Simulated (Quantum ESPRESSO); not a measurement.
# Be2C (Fm-3m): a volume series of phonon spectra, part 3 of 10

Aim: how the vibrations of Be2C shift with volume, and the expansion that follows.

Experimental results on record:
- heat capacity C_P per formula unit 43.3 J/mol/K near room temperature (given in “High-Throughput Prediction of Finite-Temperature Properties using the Quasi-Harmonic Approximation”, 2016, arXiv:1603.06924)

Quantum ESPRESSO 7.5; DFT LDA, scalar-relativistic, plane waves, GBRV ultrasoft pseudopotentials.

So far. Step 2 (A first coarse run): The start is under -8.5 GPa at this level and looks like an insulator or semiconductor on this mesh. Step 3 (Finding the static equilibrium): After the last step pw.x solved the final cell once more on a basis chosen for it, which moves the energy without moving the atoms.

The database entry behind the starting cell differs from later determinations by our own check (0.1 to 0.3 % short, probably kX units), so it need not match the best structure at ambient conditions.

## (4) Ground state at this cell

A tight ground state at this cell gives the energy of this member; its pressure is the stress at this cutoff, which can carry an offset from the finite basis.

scf.in reads:

```
&CONTROL
  calculation = 'scf'
  prefix      = 'x'
  outdir      = './tmp'
  pseudo_dir  = './pseudo'
  tprnfor     = .true.
  tstress     = .true.
/
&SYSTEM
  ibrav       = 0
  nat         = 3
  ntyp        = 2
  ecutwfc     = 45.0
  ecutrho     = 270.0
  occupations = 'fixed'
  nbnd        = 8
/
&ELECTRONS
  conv_thr         = 1.0d-12
  mixing_beta      = 0.7
  electron_maxstep = 100
/
ATOMIC_SPECIES
 Be      9.0122  Be.upf
 C      12.0110  C.upf
CELL_PARAMETERS angstrom
     0.000000000    2.134686790    2.134686790
     2.134686790    0.000000000    2.134686790
     2.134686790    2.134686790    0.000000000
ATOMIC_POSITIONS crystal
 Be     0.250000000   0.250000000   0.250000000
 Be     0.750000000   0.750000000   0.750000000
 C      0.000000000   0.000000000   0.000000000
K_POINTS automatic
 6 6 6 0 0 0
```

On the command line:

```
$ OMP_NUM_THREADS=1 mpirun -n 8 pw.x -nk 8 -in scf.in > scf.out
```

The log of the run:

```text
[banner, memory and clock lines left out]
Program PWSCF v.7.5

     Message from routine setup:
     using ibrav=0 with symmetry is DISCOURAGED, use correct ibrav instead

     G-vector sticks info

     bravais-lattice index     =            0
     lattice parameter (alat)  =       5.7049  a.u.
     unit-cell volume          =     131.2892 (a.u.)^3
     number of atoms/cell      =            3
     number of atomic types    =            2
     number of electrons       =        12.00
     number of Kohn-Sham states=            8
     kinetic-energy cutoff     =      45.0000  Ry
     charge density cutoff     =     270.0000  Ry
     scf convergence threshold =      1.0E-12
     mixing beta               =       0.7000
     number of iterations used =            8  plain     mixing
     Exchange-correlation= SLA  PZ   NOGX NOGC
                           (   1   1   0   0   0   0   0)

     celldm(1)=   5.704900  celldm(2)=   0.000000  celldm(3)=   0.000000
     celldm(4)=   0.000000  celldm(5)=   0.000000  celldm(6)=   0.000000

     crystal axes: (cart. coord. in units of alat)
               a(1) = (   0.000000   0.707107   0.707107 )
               a(2) = (   0.707107   0.000000   0.707107 )
               a(3) = (   0.707107   0.707107   0.000000 )

     reciprocal axes: (cart. coord. in units 2 pi/alat)
               b(1) = ( -0.707107  0.707107  0.707107 )
               b(2) = (  0.707107 -0.707107  0.707107 )
               b(3) = (  0.707107  0.707107 -0.707107 )

     PseudoPot. # 1 for Be read from file:
     ./pseudo/Be.upf
     Pseudo is Ultrasoft, Zval =  4.0
     Using radial grid of  769 points,  6 beta functions with:
                l(1) =   0
                l(2) =   0
                l(3) =   0
                l(4) =   1
                l(5) =   1
                l(6) =   2
     Q(r) pseudized with 10 coefficients,  rinner =    1.000   1.000   1.000
                                                       1.000   1.000

     PseudoPot. # 2 for C  read from file:
     ./pseudo/C.upf
     Pseudo is Ultrasoft + core correction, Zval =  4.0
     Using radial grid of  721 points,  4 beta functions with:
                l(1) =   0
                l(2) =   0
                l(3) =   1
                l(4) =   1
     Q(r) pseudized with  8 coefficients,  rinner =    1.100   1.100   1.100

     atomic species   valence    mass     pseudopotential
     Be                4.00     9.01220     Be( 1.00)
     C                 4.00    12.01100     C ( 1.00)

     48 Sym. Ops., with inversion, found

   Cartesian axes

     site n.     atom                  positions (alat units)
         1        Be     tau(   1) = (   0.3535534   0.3535534   0.3535534  )
         2        Be     tau(   2) = (   1.0606602   1.0606602   1.0606602  )
         3        C      tau(   3) = (   0.0000000   0.0000000   0.0000000  )

     number of k points=    16
                       cart. coord. in units 2pi/alat
        k(    1) = (   0.0000000   0.0000000   0.0000000), wk =   0.0092593
        k(    2) = (   0.1178511   0.1178511  -0.1178511), wk =   0.0740741
        k(    3) = (   0.2357023   0.2357023  -0.2357023), wk =   0.0740741
        k(    4) = (  -0.3535534  -0.3535534   0.3535534), wk =   0.0370370
        k(    5) = (   0.2357023   0.0000000  -0.0000000), wk =   0.0555556
        k(    6) = (   0.3535534   0.1178511  -0.1178511), wk =   0.2222222
        k(    7) = (  -0.2357023  -0.4714045   0.4714045), wk =   0.2222222
        k(    8) = (  -0.1178511  -0.3535534   0.3535534), wk =   0.2222222
        k(    9) = (   0.0000000  -0.2357023   0.2357023), wk =   0.1111111
        k(   10) = (   0.4714045   0.0000000  -0.0000000), wk =   0.0555556
        k(   11) = (  -0.1178511  -0.5892557   0.5892557), wk =   0.2222222
        k(   12) = (  -0.0000000  -0.4714045   0.4714045), wk =   0.1111111
        k(   13) = (  -0.7071068   0.0000000   0.0000000), wk =   0.0277778
        k(   14) = (  -0.2357023  -0.4714045   0.7071068), wk =   0.2222222
        k(   15) = (  -0.1178511  -0.3535534   0.5892557), wk =   0.2222222
        k(   16) = (  -0.7071068   0.2357023   0.0000000), wk =   0.1111111

     Dense  grid:     9841 G-vectors     FFT dimensions: (  30,  30,  30)

     Smooth grid:     5329 G-vectors     FFT dimensions: (  25,  25,  25)

     Initial potential from superposition of free atoms

     starting charge      11.9997, renormalised to      12.0000
     Starting wfcs are   14 randomized atomic wfcs

     per-process dynamical memory:    14.2 Mb

     Self-consistent Calculation

     iteration #  1     ecut=    45.00 Ry     beta= 0.70
     Davidson diagonalization with overlap
     ethr =  1.00E-02,  avg # of iterations =  2.0

     total energy              =     -67.48178198 Ry
     estimated scf accuracy    <       0.27733378 Ry

     iteration #  2     ecut=    45.00 Ry     beta= 0.70
     Davidson diagonalization with overlap
     ethr =  2.31E-03,  avg # of iterations =  2.2

     total energy              =     -67.56712104 Ry
     estimated scf accuracy    <       0.10339401 Ry

     iteration #  3     ecut=    45.00 Ry     beta= 0.70
     Davidson diagonalization with overlap
     ethr =  8.62E-04,  avg # of iterations =  2.0

     total energy              =     -67.58209474 Ry
     estimated scf accuracy    <       0.00146122 Ry

     iteration #  4     ecut=    45.00 Ry     beta= 0.70
     Davidson diagonalization with overlap
     ethr =  1.22E-05,  avg # of iterations =  4.1

     total energy              =     -67.58261372 Ry
     estimated scf accuracy    <       0.00086077 Ry

     iteration #  5     ecut=    45.00 Ry     beta= 0.70
     Davidson diagonalization with overlap
     ethr =  7.17E-06,  avg # of iterations =  2.0

     total energy              =     -67.58272857 Ry
     estimated scf accuracy    <       0.00001648 Ry

     iteration #  6     ecut=    45.00 Ry     beta= 0.70
     Davidson diagonalization with overlap
     ethr =  1.37E-07,  avg # of iterations =  3.6

     total energy              =     -67.58273769 Ry
     estimated scf accuracy    <       0.00001564 Ry

     iteration #  7     ecut=    45.00 Ry     beta= 0.70
     Davidson diagonalization with overlap
     ethr =  1.30E-07,  avg # of iterations =  2.0

     total energy              =     -67.58274051 Ry
     estimated scf accuracy    <       0.00000003 Ry

     iteration #  8     ecut=    45.00 Ry     beta= 0.70
     Davidson diagonalization with overlap
     ethr =  2.58E-10,  avg # of iterations =  5.0

     total energy              =     -67.58274056 Ry
     estimated scf accuracy    <       0.00000009 Ry

     iteration #  9     ecut=    45.00 Ry     beta= 0.70
     Davidson diagonalization with overlap
     ethr =  2.58E-10,  avg # of iterations =  2.8

     total energy              =     -67.58274058 Ry
     estimated scf accuracy    <          2.2E-09 Ry

     iteration # 10     ecut=    45.00 Ry     beta= 0.70
     Davidson diagonalization with overlap
     ethr =  1.86E-11,  avg # of iterations =  2.4

     total energy              =     -67.58274058 Ry
     estimated scf accuracy    <          5.1E-11 Ry

     iteration # 11     ecut=    45.00 Ry     beta= 0.70
     Davidson diagonalization with overlap
     ethr =  4.28E-13,  avg # of iterations =  4.0

     total energy              =     -67.58274058 Ry
     estimated scf accuracy    <          1.6E-11 Ry

     iteration # 12     ecut=    45.00 Ry     beta= 0.70
     Davidson diagonalization with overlap
     ethr =  1.34E-13,  avg # of iterations =  2.0

     End of self-consistent calculation

          k = 0.0000 0.0000 0.0000 (   645 PWs)   bands (ev):

   -87.3927 -87.3448  -4.8163  10.3405  10.3405  10.3405  14.4448  14.4448

          k = 0.1179 0.1179-0.1179 (   661 PWs)   bands (ev):

   -87.3893 -87.3480  -4.3701   7.4205   9.6119   9.6119  15.4550  15.4550

          k = 0.2357 0.2357-0.2357 (   658 PWs)   bands (ev):

   -87.3803 -87.3565  -3.0958   3.5625   8.7391   8.7391  15.7334  15.7334

          k =-0.3536-0.3536 0.3536 (   652 PWs)   bands (ev):

   -87.3683 -87.3682  -1.8567   1.3937   8.4317   8.4317  15.3493  15.3493

          k = 0.2357 0.0000-0.0000 (   665 PWs)   bands (ev):

   -87.3885 -87.3488  -4.2251   8.2972   8.2972   8.7017  14.9090  16.6692

          k = 0.3536 0.1179-0.1179 (   664 PWs)   bands (ev):

   -87.3822 -87.3547  -3.2312   4.9649   7.3639   8.1006  15.0465  16.8496

          k =-0.2357-0.4714 0.4714 (   672 PWs)   bands (ev):

   -87.3722 -87.3643  -1.7748   2.1072   7.0045   7.3530  14.8881  17.4760

          k =-0.1179-0.3536 0.3536 (   672 PWs)   bands (ev):

   -87.3752 -87.3614  -2.2228   2.8185   6.4444   8.2189  15.6310  17.0177

          k = 0.0000-0.2357 0.2357 (   662 PWs)   bands (ev):

   -87.3844 -87.3526  -3.6454   5.7885   7.0756   9.4820  16.1758  16.4632

          k = 0.4714 0.0000-0.0000 (   680 PWs)   bands (ev):

   -87.3802 -87.3564  -2.5879   5.6122   6.1775   6.1775  12.8683  15.9114

          k =-0.1179-0.5893 0.5893 (   674 PWs)   bands (ev):

   -87.3751 -87.3613  -1.4312   3.6979   4.9421   5.9513  13.1577  17.3792

          k =-0.0000-0.4714 0.4714 (   680 PWs)   bands (ev):

   -87.3682 -87.3682  -1.1178   2.8295   4.3442   6.7499  14.4613  20.6009

          k =-0.7071 0.0000 0.0000 (   692 PWs)   bands (ev):

   -87.3761 -87.3602  -1.1330   3.5008   5.4212   5.4212  11.5422  16.4560

          k =-0.2357-0.4714 0.7071 (   670 PWs)   bands (ev):

   -87.3762 -87.3603  -2.0911   3.8796   5.4520   6.8724  15.4105  17.6229

          k =-0.1179-0.3536 0.5893 (   672 PWs)   bands (ev):

   -87.3682 -87.3682  -1.1103   2.6065   5.2169   5.9009  15.8087  17.7888

          k =-0.7071 0.2357 0.0000 (   674 PWs)   bands (ev):

   -87.3721 -87.3642  -0.8652   3.8911   4.1685   4.8283  14.4516  18.2399

     highest occupied, lowest unoccupied level (ev):    10.3405   11.5422

!    total energy              =     -67.58274058 Ry
     estimated scf accuracy    <          6.2E-15 Ry

     The total energy is the sum of the following terms:
     one-electron contribution =     -26.34038311 Ry
     hartree contribution      =      10.23449430 Ry
     xc contribution           =     -13.51567751 Ry
     ewald contribution        =     -37.96117425 Ry

     convergence has been achieved in  12 iterations

     Forces acting on atoms (cartesian axes, Ry/au):

     atom    1 type  1   force =     0.00000000    0.00000000    0.00000000
     atom    2 type  1   force =     0.00000000   -0.00000000   -0.00000000
     atom    3 type  2   force =     0.00000000    0.00000000    0.00000000

     Total force =     0.000000     Total SCF correction =     0.000000

     Computing stress (Cartesian axis) and pressure

          total   stress  (Ry/bohr**3)                   (kbar)     P=       -0.57
  -0.00000388  -0.00000000  -0.00000000           -0.57       -0.00       -0.00
  -0.00000000  -0.00000388   0.00000000           -0.00       -0.57        0.00
  -0.00000000   0.00000000  -0.00000388           -0.00        0.00       -0.57

     XML data file, charge density, pseudopotentials, collected wavefunctions
```

It took 1.2 s on 8 MPI ranks of Arm Neoverse V1, shared host.

On a basis chosen for the relaxed cell the pressure is -0.057 GPa, small enough for phonons.

[end of part 3 of 10]

[Logs are printed without paths, hosts, clocks, repeated set-up lines and the standing remarks that a program may print on its own settings, such as how far it seeks lower states.]

[Hosts, paths, dates, database ids (printed as entryN), source tags and the programs' standing remarks are cut or masked in the printed files.]

[A step with changed settings may run another functional than the one named; its input shows which.]

[Of the runs on displaced cells, only some may be shown.]
